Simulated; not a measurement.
# SiO2 (P3_221): H_i (8-fold void), q = −1

Wanted: the geometry of H_i (8-fold void) at charge −1 in SiO2 (P3_221), and the states that it brings. We take a cell of 72 host atoms with 1 H put in.

Calculated with an electronic-structure code; plane-wave PAW DFT, PBEsol and r2SCAN; relaxation and single points of a defect supercell at fixed charge in a uniform background.

This is a report of a sequence of runs, with most program output left out.

## 1. The starting structure

The cell holds 73 atoms: 24 Si, 48 O and 1 H. Cell: a = 9.896 Å, b = 9.896 Å, c = 10.882 Å, α = 90.0°, β = 90.0°, γ = 120.0°. It derives from SiO2 (space group P3_221). Nearest the centre at fractional (1.000, 0.174, 0.417): H73 at 0.00 Å, O53 at 2.28 Å, O4 at 2.28 Å, O59 at 2.28 Å, O7 at 2.28 Å, O15 at 2.39 Å, O45 at 2.39 Å, Si11 at 2.48 Å. The cell carries charge −1.

Known beforehand: the electronic dielectric constant, (2.49, 2.49, 2.52), and the static one, (4.63, 4.63, 4.85), from a response run on this crystal (DFPT, PBEsol) at that run's own cell.

The cell's shortest repeat is 9.9 Å.

## 2. Relaxation, PBEsol

Each atom starts 0.05 Å or so off its site in a random direction: a symmetric start keeps its symmetry, and would miss off-centre moves and Jahn–Teller distortions. Forces are taken at one point at (¼, ¼, ¼). The cell holds 1 electron more than the neutral one, with a uniform background that keeps it neutral on the whole.

qm1.relax/input.yaml reads:

```yaml
crystal:
  lattice:
    - [9.89647401, 0.0, 0.0]
    - [-4.94823701, 8.5705979, 0.0]
    - [0.0, 0.0, 10.88248217]
  atoms:
    - { symbol: Si, position: [0.0, 0.23513139, 0.16666667] }
    - { symbol: Si, position: [0.26486861, 0.26486861, 0.0] }
    - { symbol: Si, position: [0.23513139, 0.0, 0.33333333] }
    - { symbol: O, position: [0.07267881, 0.36643258, 0.27399048] }
    - { symbol: O, position: [0.29375378, 0.42732119, 0.44065715] }
    - { symbol: O, position: [0.13356742, 0.20624622, 0.10732382] }
    - { symbol: O, position: [0.20624622, 0.13356742, 0.39267618] }
    - { symbol: O, position: [0.42732119, 0.29375378, 0.05934285] }
    - { symbol: O, position: [0.36643258, 0.07267881, 0.22600952] }
    - { symbol: Si, position: [0.0, 0.23513139, 0.66666667] }
    - { symbol: Si, position: [0.26486861, 0.26486861, 0.5] }
    - { symbol: Si, position: [0.23513139, 0.0, 0.83333333] }
    - { symbol: O, position: [0.07267881, 0.36643258, 0.77399048] }
    - { symbol: O, position: [0.29375378, 0.42732119, 0.94065715] }
    - { symbol: O, position: [0.13356742, 0.20624622, 0.60732382] }
    - { symbol: O, position: [0.20624622, 0.13356742, 0.89267618] }
    - { symbol: O, position: [0.42732119, 0.29375378, 0.55934285] }
    - { symbol: O, position: [0.36643258, 0.07267881, 0.72600952] }
    - { symbol: Si, position: [0.0, 0.73513139, 0.16666667] }
    - { symbol: Si, position: [0.26486861, 0.76486861, 0.0] }
    - { symbol: Si, position: [0.23513139, 0.5, 0.33333333] }
    - { symbol: O, position: [0.07267881, 0.86643258, 0.27399048] }
    - { symbol: O, position: [0.29375378, 0.92732119, 0.44065715] }
    - { symbol: O, position: [0.13356742, 0.70624622, 0.10732382] }
    - { symbol: O, position: [0.20624622, 0.63356742, 0.39267618] }
    - { symbol: O, position: [0.42732119, 0.79375378, 0.05934285] }
    - { symbol: O, position: [0.36643258, 0.57267881, 0.22600952] }
    - { symbol: Si, position: [0.0, 0.73513139, 0.66666667] }
    - { symbol: Si, position: [0.26486861, 0.76486861, 0.5] }
    - { symbol: Si, position: [0.23513139, 0.5, 0.83333333] }
    - { symbol: O, position: [0.07267881, 0.86643258, 0.77399048] }
    - { symbol: O, position: [0.29375378, 0.92732119, 0.94065715] }
    - { symbol: O, position: [0.13356742, 0.70624622, 0.60732382] }
    - { symbol: O, position: [0.20624622, 0.63356742, 0.89267618] }
    - { symbol: O, position: [0.42732119, 0.79375378, 0.55934285] }
    - { symbol: O, position: [0.36643258, 0.57267881, 0.72600952] }
    - { symbol: Si, position: [0.5, 0.23513139, 0.16666667] }
    - { symbol: Si, position: [0.76486861, 0.26486861, 0.0] }
    - { symbol: Si, position: [0.73513139, 0.0, 0.33333333] }
    - { symbol: O, position: [0.57267881, 0.36643258, 0.27399048] }
    - { symbol: O, position: [0.79375378, 0.42732119, 0.44065715] }
    - { symbol: O, position: [0.63356742, 0.20624622, 0.10732382] }
    - { symbol: O, position: [0.70624622, 0.13356742, 0.39267618] }
    - { symbol: O, position: [0.92732119, 0.29375378, 0.05934285] }
    - { symbol: O, position: [0.86643258, 0.07267881, 0.22600952] }
    - { symbol: Si, position: [0.5, 0.23513139, 0.66666667] }
    - { symbol: Si, position: [0.76486861, 0.26486861, 0.5] }
    - { symbol: Si, position: [0.73513139, 0.0, 0.83333333] }
    - { symbol: O, position: [0.57267881, 0.36643258, 0.77399048] }
    - { symbol: O, position: [0.79375378, 0.42732119, 0.94065715] }
    - { symbol: O, position: [0.63356742, 0.20624622, 0.60732382] }
    - { symbol: O, position: [0.70624622, 0.13356742, 0.89267618] }
    - { symbol: O, position: [0.92732119, 0.29375378, 0.55934285] }
    - { symbol: O, position: [0.86643258, 0.07267881, 0.72600952] }
    - { symbol: Si, position: [0.5, 0.73513139, 0.16666667] }
    - { symbol: Si, position: [0.76486861, 0.76486861, 0.0] }
    - { symbol: Si, position: [0.73513139, 0.5, 0.33333333] }
    - { symbol: O, position: [0.57267881, 0.86643258, 0.27399048] }
    - { symbol: O, position: [0.79375378, 0.92732119, 0.44065715] }
    - { symbol: O, position: [0.63356742, 0.70624622, 0.10732382] }
    - { symbol: O, position: [0.70624622, 0.63356742, 0.39267618] }
    - { symbol: O, position: [0.92732119, 0.79375378, 0.05934285] }
    - { symbol: O, position: [0.86643258, 0.57267881, 0.22600952] }
    - { symbol: Si, position: [0.5, 0.73513139, 0.66666667] }
    - { symbol: Si, position: [0.76486861, 0.76486861, 0.5] }
    - { symbol: Si, position: [0.73513139, 0.5, 0.83333333] }
    - { symbol: O, position: [0.57267881, 0.86643258, 0.77399048] }
    - { symbol: O, position: [0.79375378, 0.92732119, 0.94065715] }
    - { symbol: O, position: [0.63356742, 0.70624622, 0.60732382] }
    - { symbol: O, position: [0.70624622, 0.63356742, 0.89267618] }
    - { symbol: O, position: [0.92732119, 0.79375378, 0.55934285] }
    - { symbol: O, position: [0.86643258, 0.57267881, 0.72600952] }
    - { symbol: H, position: [1.0, 0.173757, 0.416667] }
  host:
    repeats: [2, 2, 2]
    atoms:
      - { symbol: Si, position: [0.0, 0.47026278, 0.33333333] }
      - { symbol: Si, position: [0.52973722, 0.52973722, 0.0] }
      # ... 7 more atoms of the perfect host
total_charge: -1
basis:
  ecutwfc: 420
  xc_grid: 2
hamiltonian:
  xc: pbesol
  pseudopotentials: { kind: paw, paw: { folder: soft_1 }, xc_functional: pbe }
kpoints:
  mp_grid: { grid: [1, 1, 1], shift: [0.25, 0.25, 0.25] }
scf:
  occupations: { method: fixed }
  max_iter: 60
output:
  forces: true
  charged_corrections:
    epsilon: [2.49, 2.49, 2.52]
    static_epsilon: [4.63, 4.63, 4.85]
    defect_position: [1.0, 0.173757, 0.416667]
relax:
  f_tol: 0.02
  max_steps: 80
  random_displacement: { amplitude: 0.05, seed: 1086 }
checkpoint:
  write: "../qm1.relax.run"
  compress: false
  write_wavefunctions: true
  write_every: 100000
```

On the command line:

```bash
dft run input.yaml --threads 4 --pin off --max-ram 7536MiB --backend cpu --events-out ev --progress --plain --runs-dir out
```

Run time: 2.6 min. Hardware: 4 threads of Arm Neoverse V1, shared host; peak memory 1.6 GiB.

The steps of the relaxation:

```csv
step,energy less that of the first step (eV),largest force component (eV/Å)
1,0.0000,4.5522
2,-2.2216,3.1011
3,-4.1823,1.8284
4,-4.9095,0.5144
5,-4.9473,0.3848
6,-5.1774,1.0556
7,-5.4017,0.8130
8,-5.4858,1.0267
9,-5.6555,0.3335
10,-5.6734,0.2452
11,-5.6872,0.1350
12,-5.6903,0.0263
13,-5.6904,0.0139
```

The atoms that moved most (Å, from the sites as typed, ahead of the random displacement, the mean shift of all atoms taken out):

```csv
atom,dx,dy,dz,length
H73,0.391,0.372,0.233,0.588
Si11,-0.388,-0.058,-0.132,0.414
O15,0.026,0.126,0.268,0.298
O17,-0.262,-0.032,-0.079,0.275
O53,-0.136,0.045,0.233,0.273
Si46,-0.232,0.051,-0.126,0.269
O51,-0.195,0.055,-0.079,0.217
O4,-0.057,0.154,-0.128,0.208
```

The largest force component ends at 0.0139 eV/Å, within the tolerance of 0.02 eV/Å. The energy fell by 5.69 eV, counted from the randomly displaced start.

Neighbours of H73 at the end:

```csv
atom,distance (Å)
Si11,1.534
O7,2.217
O15,2.255
O5,2.339
O4,2.487
O53,2.507
Si10,2.712
Si21,2.767
O59,2.816
```

Among the atoms that came to bonding distance: Si11–H73 1.53 Å (from 2.48).

## 3. Levels and charges at this geometry

Defect states can disperse in a cell of this size, so the energy is taken again at a 2×2×2 shifted mesh, on the relaxed structure. This run also reports how far each state near the gap is spread.

The sampling is now a 2×2×2 shifted mesh.

qm1.point/input.yaml reads:

```yaml
crystal:
  checkpoint: "../qm1.relax.run"
  host: checkpoint
total_charge: -1
basis:
  ecutwfc: 420
  xc_grid: 2
hamiltonian:
  xc: pbesol
  pseudopotentials: { kind: paw, paw: { folder: soft_1 }, xc_functional: pbe }
kpoints:
  mp_grid: { grid: [2, 2, 2], shift: [0.5, 0.5, 0.5] }
scf:
  occupations: { method: fermi_dirac, width: 0.01 }
  max_iter: 60
output:
  forces: true
  eigenvalues: true
  charged_corrections:
    epsilon: [2.49, 2.49, 2.52]
    static_epsilon: [4.63, 4.63, 4.85]
    defect_position: [1.0, 0.173757, 0.416667]
  eigenstates: { localisation: true }
  populations: true
  band_densities: [{ bands: [v1, v1] }, { bands: [c1, c1] }]
  write_density: true
  write_potential: true
  volumetric_format: npy
checkpoint:
  read: "../qm1.relax.run"
  write: "../qm1.point.run"
  compress: false
  write_wavefunctions: false
  write_every: 100000
```

It took 88 s on 4 threads; peak memory 4.3 GiB; 5.7 min of CPU time.

Under PBEsol at a 2×2×2 shifted mesh the largest force component on this structure is 0.02 eV/Å.

States next to the filling edge at the first k-point, on the run's own zero (eigenstates.tsv). The participation number counts the atoms that a state is spread over, of 73; bands count from 0.

```csv
spin,band,energy (eV),occupation,participation,largest share on,share
both,187,2.143,2.00,37.5,O54,0.07
both,188,2.189,2.00,21.6,O51,0.13
both,189,2.471,2.00,6.4,O5,0.32
both,190,2.705,2.00,3.5,O17,0.51
both,191,3.036,2.00,3.1,O17,0.53
both,192,4.434,2.00,3.6,H73,0.48
both,193,8.807,0.00,63.8,O60,0.03
both,194,9.435,0.00,54.7,O32,0.03
both,195,9.511,0.00,53.0,O14,0.04
both,196,9.711,0.00,53.8,O70,0.04
both,197,10.115,0.00,54.5,O51,0.03
```

Under PBEsol at the first k-point of a 2×2×2 shifted mesh, the highest filled state is spread over 4 of 73 atoms, and the lowest empty one, 4.37 eV above it, is spread over 64 of 73 atoms.

Valence electrons by atom (Löwdin), nearest atoms first, with the excess over far atoms of the same element, which can also hold differences between inequivalent host sites (the log counts sites from 0):

```csv
atom,distance from the centre (Å),electrons,excess
H73,0.59,1.245,-
Si11,2.07,2.576,0.271
O59,2.33,6.741,-0.005
O45,2.34,6.743,-0.003
Si39,2.42,2.303,-0.003
O7,2.45,6.753,0.007
O4,2.49,6.739,-0.007
O53,2.54,6.741,-0.005
```

Smooth density of the highest filled band in the ab plane at fractional z = 0.417, through the centre, with atoms of O and H within 0.45 Å of it.

Ten steps, logarithmic in the rise over the least value, from '_' (0.00 Å⁻³) to '@' (0.70 Å⁻³), each cell a mean:
```
________________....________________________....________
____________________________________________....________
________________________________________....____________
________________________________________________________
________________________________________________________
________________________________________________________
________________________________________________________
________________________________________________________
________________________________________________________
____________________......______________________________
__________________::----::..____________________________
__________________++**==::..____________________________
____________::--==####==..______________________________
__________..==####++--..________________________________
______..__..==**++______________________________________
..::------....::..______________________________________
--==******==::________________________________________..
++##%%%%##++::______________________________________..--
##@@@@%%**--..____....____________________________..::==
##%%%%**----==::--::..____________________________..--++
****++::--**++====::..__________________________..::--++
----....==++::----::______________________________..::--
..____..::....::..__________________________________....
________________________________________________________
```
Columns run along a (9.9 Å), rows up along b (9.9 Å). Atoms in or near the plane, at fractional coordinates: O at (0.31, 0.44), O at (0.22, 0.14), O at (0.30, 0.93), O at (0.20, 0.64), O at (0.80, 0.43), O at (0.71, 0.14), O at (0.79, 0.92), O at (0.71, 0.63), H at (0.06, 0.22).

Smooth density of the lowest empty band in the ab plane at fractional z = 0.417, through the centre, with atoms of O and H within 0.45 Å of it.

Values in units of 1e-2 Å⁻³, 13 rows by 16 columns, each cell a mean:
```
0.1 0.2 0.2 0.1 0.5 0.6 0.1 0.1 0.2 0.2 0.3 0.2 0.9 0.4 0.0 0.1
0.2 0.2 0.2 0.1 0.7 0.2 0.2 0.2 0.2 0.3 0.2 0.3 1.4 0.2 0.2 0.2
0.2 0.2 0.2 0.1 0.1 0.2 0.3 0.2 0.2 0.3 0.2 0.1 0.2 0.4 0.3 0.2
0.2 0.2 0.2 0.2 0.1 0.1 0.2 0.2 0.3 0.3 0.3 0.2 0.1 0.2 0.3 0.3
0.2 0.1 0.2 1.3 0.3 0.1 0.2 0.2 0.2 0.2 0.2 1.6 0.6 0.2 0.3 0.3
0.1 0.0 0.1 0.2 0.1 0.1 0.1 0.1 0.1 0.1 0.1 0.4 0.2 0.2 0.2 0.2
0.1 0.1 0.1 0.1 0.3 0.8 0.1 0.0 0.1 0.1 0.2 0.2 0.3 0.4 0.0 0.1
0.1 0.1 0.1 0.0 0.3 0.3 0.0 0.1 0.1 0.2 0.3 0.1 1.5 0.6 0.1 0.1
0.0 0.0 0.1 0.1 0.0 0.1 0.1 0.1 0.1 0.2 0.2 0.1 0.1 0.2 0.2 0.1
0.1 0.4 0.3 0.1 0.1 0.0 0.0 0.1 0.1 0.2 0.2 0.2 0.1 0.2 0.1 0.1
0.3 0.4 0.1 0.1 0.1 0.0 0.1 0.1 0.2 0.2 0.1 0.6 0.4 0.1 0.1 0.1
0.1 0.0 0.0 0.2 0.1 0.0 0.1 0.1 0.1 0.1 0.3 1.2 0.3 0.2 0.2 0.1
0.1 0.1 0.1 0.1 0.0 0.0 0.1 0.1 0.1 0.1 0.1 0.2 0.2 0.1 0.1 0.1
```
Columns run along a (9.9 Å), rows up along b (9.9 Å). Atoms in or near the plane, at fractional coordinates: O at (0.31, 0.44), O at (0.22, 0.14), O at (0.30, 0.93), O at (0.20, 0.64), O at (0.80, 0.43), O at (0.71, 0.14), O at (0.79, 0.92), O at (0.71, 0.63), H at (0.06, 0.22).

Valence density in the ab plane at fractional z = 0.417, through the centre, with atoms of O and H within 0.45 Å of it. It is the smooth field of the valence electrons, not physical close to the nuclei.

Values in e/Å³, 13 rows by 16 columns, each cell a mean:
```
0.0 0.0 0.1 0.5 2.9 3.4 0.6 0.0 0.0 0.0 0.1 0.7 3.3 2.9 0.4 0.0
0.0 0.0 0.1 0.7 2.3 1.2 0.1 0.0 0.0 0.0 0.2 1.1 3.0 1.1 0.1 0.0
0.0 0.0 0.1 0.3 0.4 0.2 0.1 0.0 0.0 0.0 0.1 0.3 0.4 0.2 0.1 0.0
0.0 0.0 0.2 1.1 1.0 0.2 0.0 0.0 0.0 0.0 0.2 0.8 0.9 0.3 0.0 0.0
0.0 0.1 1.8 4.5 1.4 0.2 0.0 0.0 0.0 0.1 1.2 4.1 1.7 0.2 0.0 0.0
0.0 0.2 1.3 1.3 0.4 0.3 0.2 0.1 0.0 0.2 1.2 1.5 0.4 0.2 0.1 0.0
0.0 0.1 0.2 0.4 1.8 3.3 0.8 0.1 0.0 0.1 0.2 0.3 1.4 2.2 0.6 0.1
0.0 0.0 0.1 0.8 3.8 3.0 0.3 0.0 0.0 0.0 0.1 0.8 3.9 2.9 0.3 0.0
0.0 0.1 0.2 0.5 0.7 0.3 0.1 0.0 0.0 0.0 0.1 0.5 0.8 0.3 0.1 0.0
0.2 0.6 0.4 0.4 0.4 0.2 0.1 0.0 0.0 0.0 0.1 0.3 0.5 0.2 0.0 0.0
0.4 0.6 0.5 1.9 1.8 0.3 0.0 0.0 0.0 0.0 0.6 3.2 2.2 0.3 0.0 0.1
0.1 0.1 0.9 2.7 1.2 0.2 0.1 0.0 0.0 0.2 1.8 4.4 1.3 0.2 0.1 0.1
0.0 0.1 0.3 0.5 0.4 0.6 0.3 0.1 0.0 0.1 0.5 0.5 0.5 0.5 0.2 0.0
```
Columns run along a (9.9 Å), rows up along b (9.9 Å). Atoms in or near the plane, at fractional coordinates: O at (0.31, 0.44), O at (0.22, 0.14), O at (0.30, 0.93), O at (0.20, 0.64), O at (0.80, 0.43), O at (0.71, 0.14), O at (0.79, 0.92), O at (0.71, 0.63), H at (0.06, 0.22).

(Part 1 of 2 ends here.)

[Logs are printed without paths, hosts, clocks, repeated set-up lines and the standing remarks that a program may print on its own settings, such as how far it seeks lower states.]

[Hosts, paths, dates, database ids (printed as entryN), source tags and the programs' standing remarks are cut or masked in the printed files.]

[A defect's name tells the site on which it was built; relaxed atoms can leave that site.]

[For some hosts the program warned that the k-mesh of the response run may be too coarse for force constants and the static dielectric constant; such warnings are not shown here.]
